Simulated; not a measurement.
In doubt: masses and optical values from hybrid runs of this build are listed as unsure (in some of the runs), which bears on the screening that GW takes from such a start; one-shot GW on d or f shells is unsure (in some of the runs), so the values of those runs are not to be relied on.

System: AgBr (Bromargyrite).

```xyz
2
Lattice="0.0000 2.8872 2.8872 2.8872 0.0000 2.8872 2.8872 2.8872 0.0000" Properties=species:S:1:pos:R:3 pbc="T T T"
Ag    0.0000    0.0000    0.0000
Br    2.8872    2.8872    2.8872
```

The cell and positions come from the Crystallography Open Database and are kept as given unless a step says otherwise.

Gaps computed with an electronic-structure code without a self-energy: HSE06 2.03 eV, PBE0 2.71 eV and LDA 0.38 eV.

Q: Estimate the G0W0@HSE06 gap with 4×4×4 mesh, 143 empty bands, screening to 120 eV, PAW set soft_1 files.

About 2.37 eV: on its mesh the run moves the gap from 2.03 eV by +0.34 eV. Among the scalar-relativistic levels given, HSE06 is nearest (−0.34 eV). Bands and cutoff are finite, so the gap is not at the basis limit. The miss can reach some tenths of an eV and take either sign; the mesh is an error of its own. The 4×4×4 mesh is coarse for this cell (its supercell is 16 Å along the shortest edge). The RPA ε∞ on it, from the HSE06 start, is 4.64; such meshes misread the long-range screening, most where the gap is narrow. A d shell, filled or nearly so, lies near the gap. One-shot GW converges very slowly in bands there, not always from below, and on a semilocal start the gap tends to come out low; starts rich in exact exchange can overshoot instead. The many-body steps are scalar-relativistic: spin-orbit coupling is not in them.

Measured cost of this study's runs, whether or not they are used above (AgBr, 2 atoms, cutoff 420 eV), all on 1 × NVIDIA H100 80GB HBM3 (shared by up to 6 runs) with 3 threads of AMD EPYC 7R13 (Zen 3), shared host:

| run | level | k-mesh | empty bands | screening cutoff | frequencies | wall time |
| --- | --- | --- | --- | --- | --- | --- |
| SCF and bands | HSE06 | 4×4×4 | – | – | – | 7.7 s |
| G0W0 | HSE06 | 4×4×4 | 143 | 120 eV | contour deformation | 20 s |
| SCF and bands | PBE0 | 4×4×4 | – | – | – | 15 s |
| SCF and bands | LDA | 8×8×8 | – | – | – | 10 s |

[Paths, hosts, dates, memory and timing lines, banners, echoed tables and standing remarks are left out of the program output.]

[Logs are printed without paths, hosts, clocks, repeated set-up lines and the standing remarks that a program may print on its own settings, such as how far it seeks lower states.]

[Runs of the session that timed out or met a known fault of the program may be left out.]

[Cells called generated may have been cut or substituted from an entry of the Crystallography Open Database or the Materials Project.]

[Hosts, paths, dates, database ids (printed as entryN), source tags and the programs' standing remarks are cut or masked in the printed files.]
